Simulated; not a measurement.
# H_F (−1) in a 72-atom cell of MgF2 (P4_2/mnm), part 2 of 2

One charge state (−1) of a hydrogen on a lattice site in MgF2 (P4_2/mnm), run in a cell of 72 host atoms with 1 F taken out and 1 H put in.

Plane-wave PAW DFT, PBEsol and r2SCAN; relaxation and single points of a defect supercell at fixed charge in a uniform background.

So far: Set-up; Geometry, PBEsol.

### Step 3. Single point

Defect states can disperse in a cell of this size, so the energy is taken again at a 2×2×2 shifted mesh, on the relaxed structure. This run also reports how far each state near the gap is spread, and the spin density at the nuclei.

The sampling is now a 2×2×2 shifted mesh.

Input file qm1_M1.point/input.yaml:

```yaml
crystal:
  checkpoint: "../qm1_M1.relax.run"
  host: checkpoint
total_charge: -1
basis:
  ecutwfc: 420
  xc_grid: 2
hamiltonian:
  xc: pbesol
  pseudopotentials: { kind: paw, paw: { folder: soft_1 }, xc_functional: pbe }
kpoints:
  mp_grid: { grid: [2, 2, 2], shift: [0.5, 0.5, 0.5] }
magnetization:
  spin_polarized: true
  initial_magnetization: 1
  spin_locking: { lock_magnetization: hard }
scf:
  occupations: { method: fermi_dirac, width: 0.01 }
  max_iter: 60
output:
  forces: true
  eigenvalues: true
  charged_corrections:
    epsilon: [2.03, 2.03, 2.06]
    static_epsilon: [5.73, 5.73, 4.84]
    defect_position: [0.401731, 0.598269, 0.5]
  eigenstates: { localisation: true }
  populations: true
  efg: {}
  band_densities: [{ bands: [v1, v1] }, { bands: [c1, c1] }]
  write_density: true
  write_potential: true
  volumetric_format: npy
  elf: true
checkpoint:
  read: "../qm1_M1.relax.run"
  write: "../qm1_M1.point.run"
  compress: false
  write_wavefunctions: false
  write_every: 100000
```

Launch:

```console
> dft run input.yaml --threads 4 --pin off --max-ram 7536MiB --backend cpu --events-out ev --progress --plain --runs-dir out
```

Elapsed: 5.5 min, on 4 threads of Arm Neoverse N1, shared host; peak memory 5.3 GiB.

Under PBEsol at a 2×2×2 shifted mesh the largest force component on this structure is 0.02 eV/Å.

From eigenstates.tsv, first k-point; energies on the run's zero. The participation number counts the atoms that a state is spread over, of 72; bands count from 0.

| spin | band | energy (eV) | occupation | participation | largest share on | share |
| --- | --- | --- | --- | --- | --- | --- |
| down | 279 | 1.737 | 1.00 | 34.3 | F30 | 0.05 |
| down | 280 | 1.784 | 1.00 | 28.6 | F72 | 0.06 |
| down | 281 | 1.802 | 1.00 | 35.2 | F24 | 0.04 |
| down | 282 | 1.810 | 1.00 | 35.1 | F17 | 0.06 |
| down | 283 | 2.004 | 1.00 | 45.5 | F52 | 0.03 |
| down | 284 | 3.637 | 1.00 | 2.2 | H28 | 0.67 |
| down | 285 | 9.661 | 0.00 | 69.4 | F40 | 0.02 |
| down | 286 | 10.657 | 0.00 | 55.8 | Mg25 | 0.04 |
| down | 287 | 10.705 | 0.00 | 52.2 | H28 | 0.04 |
| down | 288 | 11.079 | 0.00 | 52.2 | F6 | 0.04 |
| down | 289 | 11.617 | 0.00 | 30.4 | H28 | 0.12 |
| up | 280 | 1.776 | 1.00 | 28.7 | F72 | 0.06 |
| up | 281 | 1.794 | 1.00 | 35.3 | F48 | 0.04 |
| up | 282 | 1.801 | 1.00 | 35.2 | F17 | 0.06 |
| up | 283 | 1.997 | 1.00 | 45.6 | F52 | 0.03 |
| up | 284 | 3.609 | 1.00 | 2.2 | H28 | 0.67 |
| up | 285 | 9.591 | 1.00 | 69.2 | F40 | 0.02 |
| up | 286 | 10.597 | 0.00 | 56.4 | Mg25 | 0.04 |
| up | 287 | 10.645 | 0.00 | 52.8 | H28 | 0.04 |
| up | 288 | 11.012 | 0.00 | 52.0 | F6 | 0.04 |
| up | 289 | 11.565 | 0.00 | 32.1 | H28 | 0.11 |
| up | 290 | 11.643 | 0.00 | 55.8 | H28 | 0.06 |

Under PBEsol at the first k-point of a 2×2×2 shifted mesh, the highest filled state is spin up, spread over 69 of 72 atoms, and the lowest empty one, 0.07 eV above it, is spin down, spread over 69 of 72 atoms.

Valence electrons by atom (Löwdin), nearest atoms first, with the excess over far atoms of the same element, which can also hold differences between inequivalent host sites (the log counts sites from 0):

| atom | distance from the centre (Å) | electrons | excess |
| --- | --- | --- | --- |
| H28 | 0.01 | 1.674 | - |
| Mg25 | 1.96 | 8.399 | 0.018 |
| Mg68 | 1.98 | 8.396 | 0.016 |
| Mg62 | 1.99 | 8.396 | 0.016 |
| F48 | 2.57 | 7.782 | 0.001 |
| F33 | 2.80 | 7.781 | 0.001 |
| F27 | 2.80 | 7.781 | 0.001 |
| F35 | 2.80 | 7.781 | 0.001 |

The atoms' spheres hold 0.21 of the 1 μB, none over 0.01 μB.

Contact couplings A = (2/3) μ0 ge μB gN μN ρs / (2S h), for each element's most abundant magnetic isotope:

| atom | isotope | distance from the centre (Å) | contact spin density (e/Å³) | A (MHz) |
| --- | --- | --- | --- | --- |
| F40 | 19F | 7.24 | 0.590 | 368.0 |
| F52 | 19F | 7.23 | 0.590 | 367.8 |
| F5 | 19F | 6.61 | 0.574 | 358.0 |
| F57 | 19F | 6.60 | 0.574 | 357.8 |
| F39 | 19F | 6.60 | 0.573 | 357.0 |
| F41 | 19F | 6.60 | 0.572 | 356.8 |
| F46 | 19F | 6.56 | 0.550 | 342.7 |
| F24 | 19F | 5.02 | 0.545 | 340.1 |
| F36 | 19F | 5.01 | 0.545 | 339.8 |
| F58 | 19F | 5.56 | 0.524 | 326.4 |

Spin density in the ab plane at fractional z = 0.500, through the centre, with atoms of Mg and F and H within 0.45 Å of it.

Ten even steps from '_' (-0.02 × 1e-2 e/Å³) to '@' (1.26 × 1e-2 e/Å³), each cell a mean:
```
____________..............____________..............
__..**--____..............__..**++____..............
__..**--____............______--==____....::........
____________............______________....::::......
..______________......__________________....::......
..........______________________....__..............
..........______________________....__..____........
__..........______......________........____________
__..........____..::++--..______..........____--::__
__........______..--@@**::________......____..**==__
__......__________..==--..________......______::..__
____________________....______________....__________
______________________________________..............
__..==..______________________..--____..............
__::##--____......____________**##..__..............
____..______............______....____......::......
..______________..........______________....::::....
..........__....__..................__..............
......::......____..____................__..........
......::::......__________................__________
__......::::....____::..____......::::....____--::__
__..............__::##==____..............__::%%++__
................____....____..............____::..__
....____........____________________......__________
```
Columns run along a (9.3 Å), rows up along b (9.3 Å). Atoms in or near the plane, at fractional coordinates: Mg at (0.25, 0.25), F at (0.40, 0.10), F at (0.10, 0.40), Mg at (0.25, 0.75), H at (0.40, 0.60), F at (0.10, 0.90), Mg at (0.75, 0.25), F at (0.90, 0.10), F at (0.60, 0.40), Mg at (0.75, 0.75), F at (0.90, 0.60), F at (0.60, 0.90).

ELF of down spins in the ab plane at fractional z = 0.500, through the centre, with atoms of Mg and F and H within 0.45 Å of it. It is the smooth field of the valence electrons, not physical close to the nuclei.

Ten even steps from '_' (0.10 × 1e-1) to '@' (9.99 × 1e-1), each cell a mean:
```
::**####**--______......__::**####**--______......__
**##**####++..__________..++##**####++..__________..
**##****%%++____________..**##****##++____________..
++######**::____________..==######**..______________
::==**++....::::..________..==++++....::::..________
____..____::..::::____________..____::..::::________
__________::::::::__--==::__________::::::....----..
..__________::....++@@@@%%::__________......++####++
--____________..**@@@@@@@@++____________..**########
==____________--@@@@@@@@@@**..__________::####++**##
::____________--%%@@@@@@%%--____________::**######**
__::====::______==%%@@##--..::====::______--++**++--
::**####**--______..::::..--**####**--______......__
**##**####++____________..++##**####++____________..
**##****##++____________::**##****##==____________..
++######**..____________..++######**..______________
::==++++....::::..________..==++==....::::__________
____..____--..::::____________..____::..::::________
__________::::::....--::..__________::::::....::::..
..__________......++####++..__________......++####++
--____________..++%%######--____________..**########
==____________::####++**##==____________::####++**##
::____________::**######**::____________::**########
__..----::______--******::__..====::______--++****--
```
Columns run along a (9.3 Å), rows up along b (9.3 Å). Atoms in or near the plane, at fractional coordinates: Mg at (0.25, 0.25), F at (0.40, 0.10), F at (0.10, 0.40), Mg at (0.25, 0.75), H at (0.40, 0.60), F at (0.10, 0.90), Mg at (0.75, 0.25), F at (0.90, 0.10), F at (0.60, 0.40), Mg at (0.75, 0.75), F at (0.90, 0.60), F at (0.60, 0.90).

Valence density in the ab plane at fractional z = 0.500, through the centre, with atoms of Mg and F and H within 0.45 Å of it. It is the smooth field of the valence electrons, not physical close to the nuclei.

Ten steps, logarithmic in the rise over the least value, from '_' (0 e/Å³) to '@' (22 e/Å³), each cell a mean:
```
..--====::________________..--====::________________
::++####==..______________::++%%##==..______________
::**%%%%++..______________::**%%##++::______________
..==++++--....____________..--++++--....____________
__..::::..--****::__________..::::..==##**::________
________..##@@@@++________________..##@@@@==________
________..**@@%%==________________..**@@%%--....____
__________::====........____________::==--..------..
..______________..::--::..________________::++##**--
..______________..::==--..________________--**%%##==
..________________..::::..________________::++****--
__......____________......__......__________::--::..
..--====::________________..--++==::________________
::++####==..______________::++%%##==..______________
::**%%##++..______________::**%%##++..______________
..==++++--......__________..==++++--......__________
__..::::..==##**::__________..::::..==##**::________
________..##@@@@++________________..##@@@@==________
________..**@@%%==....____________..**@@%%--....____
__________..==--..::----..__________..----..::----..
..____________..::++##**--..______________::++##**--
..____________..--**%%##==..______________--**%%%%==
..______________::++****--..______________::++****--
__......__________::--::..__......__________::::::..
```
Columns run along a (9.3 Å), rows up along b (9.3 Å). Atoms in or near the plane, at fractional coordinates: Mg at (0.25, 0.25), F at (0.40, 0.10), F at (0.10, 0.40), Mg at (0.25, 0.75), H at (0.40, 0.60), F at (0.10, 0.90), Mg at (0.75, 0.25), F at (0.90, 0.10), F at (0.60, 0.40), Mg at (0.75, 0.75), F at (0.90, 0.60), F at (0.60, 0.90).

### Step 4. Single point, r2SCAN

r2SCAN on the same structure is run to see how far the result rests on the functional, though not on the errors that semilocal functionals share; the sampling changes too, to one point at (¼, ¼, ¼), so differences hold both changes. This run also reports how far each state near the gap is spread, and the spin density at the nuclei.

The sampling is now one point at (¼, ¼, ¼).

qm1_M1.r2scan/input.yaml, as its differences from qm1_M1.point/input.yaml of step 3:

```diff
@@ -5,9 +5,9 @@
 basis:
-  ecutwfc: 420
+  ecutwfc: 500
   xc_grid: 2
 hamiltonian:
-  xc: pbesol
-  pseudopotentials: { kind: paw, paw: { folder: soft_1 }, xc_functional: pbe }
+  xc: r2scan
+  pseudopotentials: { kind: paw, paw: { folder: soft_1 } }
 kpoints:
-  mp_grid: { grid: [2, 2, 2], shift: [0.5, 0.5, 0.5] }
+  mp_grid: { grid: [1, 1, 1], shift: [0.25, 0.25, 0.25] }
 magnetization:
@@ -35,4 +35,3 @@
 checkpoint:
-  read: "../qm1_M1.relax.run"
-  write: "../qm1_M1.point.run"
+  write: "../qm1_M1.r2scan.run"
   compress: false
```

It took 3.6 min on 4 threads; peak memory 3.7 GiB.

Under r2SCAN at one point at (¼, ¼, ¼) the largest force component on this structure is 0.02 eV/Å.

Under r2SCAN at one point at (¼, ¼, ¼), the highest filled state is spin up, spread over 69 of 72 atoms, and the lowest empty one, 0.06 eV above it, is spin down, spread over 69 of 72 atoms.

The atoms' spheres hold 0.24 of the 1 μB, none over 0.01 μB.

Contact couplings A = (2/3) μ0 ge μB gN μN ρs / (2S h), for each element's most abundant magnetic isotope:

| atom | isotope | distance from the centre (Å) | contact spin density (e/Å³) | A (MHz) |
| --- | --- | --- | --- | --- |
| F40 | 19F | 7.24 | 0.611 | 380.9 |
| F52 | 19F | 7.23 | 0.611 | 380.7 |
| F5 | 19F | 6.61 | 0.593 | 369.5 |
| F57 | 19F | 6.60 | 0.592 | 369.2 |
| F39 | 19F | 6.60 | 0.586 | 365.4 |

Spin density in the ab plane at fractional z = 0.500, through the centre, with atoms of Mg and F and H within 0.45 Å of it.

Values in units of 1e-3 e/Å³, 13 rows by 16 columns, each cell a mean:
```
 0.4  3.9  1.4  0.8  1.4  1.3  1.2  1.2  0.4  2.8  1.7  0.9  1.9  1.8  1.6  1.5
 0.4  6.6  1.3  0.7  1.5  1.5  1.3  1.1  0.2  4.0  2.4  1.0  2.2  2.3  2.1  1.5
 0.9  0.5  0.7  0.6  0.6  0.9  1.0  1.0  0.8  0.5  0.8  0.9  1.2  2.1  2.2  1.7
 1.4  1.5  1.4  0.6  0.2  0.1  0.5  0.8  1.0  1.3  1.6  1.0  0.9  1.2  1.1  1.1
 0.9  1.4  1.4  0.9  0.2  0.9  4.9  2.4  0.8  1.0  1.4  1.6  1.3  0.4  4.1  0.9
 1.0  1.4  1.2  1.0  0.7  1.9  7.8  2.9  0.3  0.5  0.9  1.3  1.1  0.5  5.9  0.8
 0.8  0.4  0.4  0.9  1.0  0.9  0.9  0.2 -0.1  0.1  0.4  0.8  1.2  0.9  0.7  0.9
 0.3  7.1  1.5  0.7  1.4  1.1  0.7  0.4  0.1  5.8  5.3  0.4  1.5  1.8  1.8  1.4
 0.5  1.8  0.6  1.0  1.4  1.6  1.3  0.9  0.4  2.4  1.1  0.5  1.4  2.1  2.1  1.6
 1.6  1.6  1.7  0.9  1.0  1.3  1.5  1.2  1.1  1.0  1.1  0.8  0.9  1.7  2.0  1.8
 1.5  2.2  2.4  1.7  1.1  0.6  0.5  0.4  1.2  1.7  2.0  1.6  1.2  0.7  0.6  0.6
 1.1  2.0  2.1  2.2  1.4  1.0  8.1  1.9  0.9  1.8  2.0  2.2  1.5  0.8  9.6  1.9
 1.2  1.2  1.2  1.6  1.3  0.4  1.0  0.4  1.1  1.1  1.3  1.7  1.6  0.5  1.4  0.4
```
Columns run along a (9.3 Å), rows up along b (9.3 Å). Atoms in or near the plane, at fractional coordinates: Mg at (0.25, 0.25), F at (0.40, 0.10), F at (0.10, 0.40), Mg at (0.25, 0.75), H at (0.40, 0.60), F at (0.10, 0.90), Mg at (0.75, 0.25), F at (0.90, 0.10), F at (0.60, 0.40), Mg at (0.75, 0.75), F at (0.90, 0.60), F at (0.60, 0.90).

From the caveats of place-levels on the PBEsol run of this state at a 2×2×2 shifted mesh, each cut to its opening words:

- charge −1 (1 μB): it parts from the run at its places by a charge that spreads by about 3.4 Å along one vector (1.6 Å or more is wide), by its potential at epsilon [2.03, 2.03, [...]
- charge −1 (1 μB): a band-filling correction moves a carrier to the host's band edge, which changes its energy by -0.841 eV
- charge −1 (1 μB): its alignment with the host at atomic sites is doubtful: the mean over the far sites moves by -0.0749 eV from their farther parts to their nearer, more than [...]

### Step 5. Summary of results

| Item | Value |
| --- | --- |
| charge | −1 |
| total moment | 1.00 μB, locked in the input |
| energy gained in the first finished relaxation of this state as set up | 0.71 eV, from the randomly displaced start |
| largest displacement from the ideal sites (PBEsol) | 0.03 Å |
| neighbours of H28 (PBEsol) | Mg 1.97, Mg 1.97, Mg 1.97, F 2.56, F 2.81, F 2.81, F 2.81, F 2.81, F 2.81, F 2.81, F 2.81, F 2.81 Å |
| move of H28 off its site | 0.01 Å |
| highest filled state at the first k-point (PBEsol, 2×2×2 shifted mesh) | spin up, spread over 69 of 72 atoms |
| lowest empty state at the first k-point (PBEsol, 2×2×2 shifted mesh) | 0.07 eV above it, spin down, spread over 69 of 72 atoms |
| highest filled state at the first k-point (r2SCAN, one point at (¼, ¼, ¼)) | spin up, spread over 69 of 72 atoms |
| lowest empty state at the first k-point (r2SCAN, one point at (¼, ¼, ¼)) | 0.06 eV above it, spin down, spread over 69 of 72 atoms |

In words: At charge −1 the cell relaxes by 0.71 eV from its start (a figure that depends in part on that start) in its first finished relaxation; after the last one (PBEsol) atoms stand up to 0.03 Å from the ideal sites; at the first k-point (PBEsol, 2×2×2 shifted mesh) the highest filled state is spread over 69 of 72 atoms and the lowest empty one lies 0.07 eV above it. place-levels (PBEsol) holds charge −1 at 1 μB, and puts (0/−1) at 6.93 eV (with band filling) above the valence top, with a gap of 6.89 eV. The energy fell by 0.715 eV from the randomly displaced start; against the sites as typed, Mg25 ends farthest off, by 0.03 Å, once the mean shift is taken out. Against a neutral run at the same places, place-levels reads the difference in charge as wide (3.41 Å where it is widest against the cell, wide from 1.59 Å); the carrier so read can be that of either run. Under PBEsol at a 2×2×2 shifted mesh, the place-levels run that reads this state adds a band-filling term of -0.84 eV, which it does where it finds carriers beyond a band edge of the host. Under PBEsol the spin or a carrier reads as spread out; as far as it is, those hyperfine couplings shrink as the cell grows and aren't those of a centre alone. Under r2SCAN at one point at (¼, ¼, ¼), the place-levels run that reads this state adds a band-filling term of -0.84 eV, which it does where it finds carriers beyond a band edge of the host. Under r2SCAN the spin or a carrier reads as spread out; as far as it is, those hyperfine couplings shrink as the cell grows and aren't those of a centre alone. Keep in mind (PBEsol results): PBEsol makes the gap too small and tends to spread out bound carriers.

[Logs are printed without paths, hosts, clocks, repeated set-up lines and the standing remarks that a program may print on its own settings, such as how far it seeks lower states.]

[Hosts, paths, dates, database ids (printed as entryN), source tags and the programs' standing remarks are cut or masked in the printed files.]

[A defect's name tells the site on which it was built; relaxed atoms can leave that site.]

[For some hosts the program warned that the k-mesh of the response run may be too coarse for force constants and the static dielectric constant; such warnings are not shown here.]
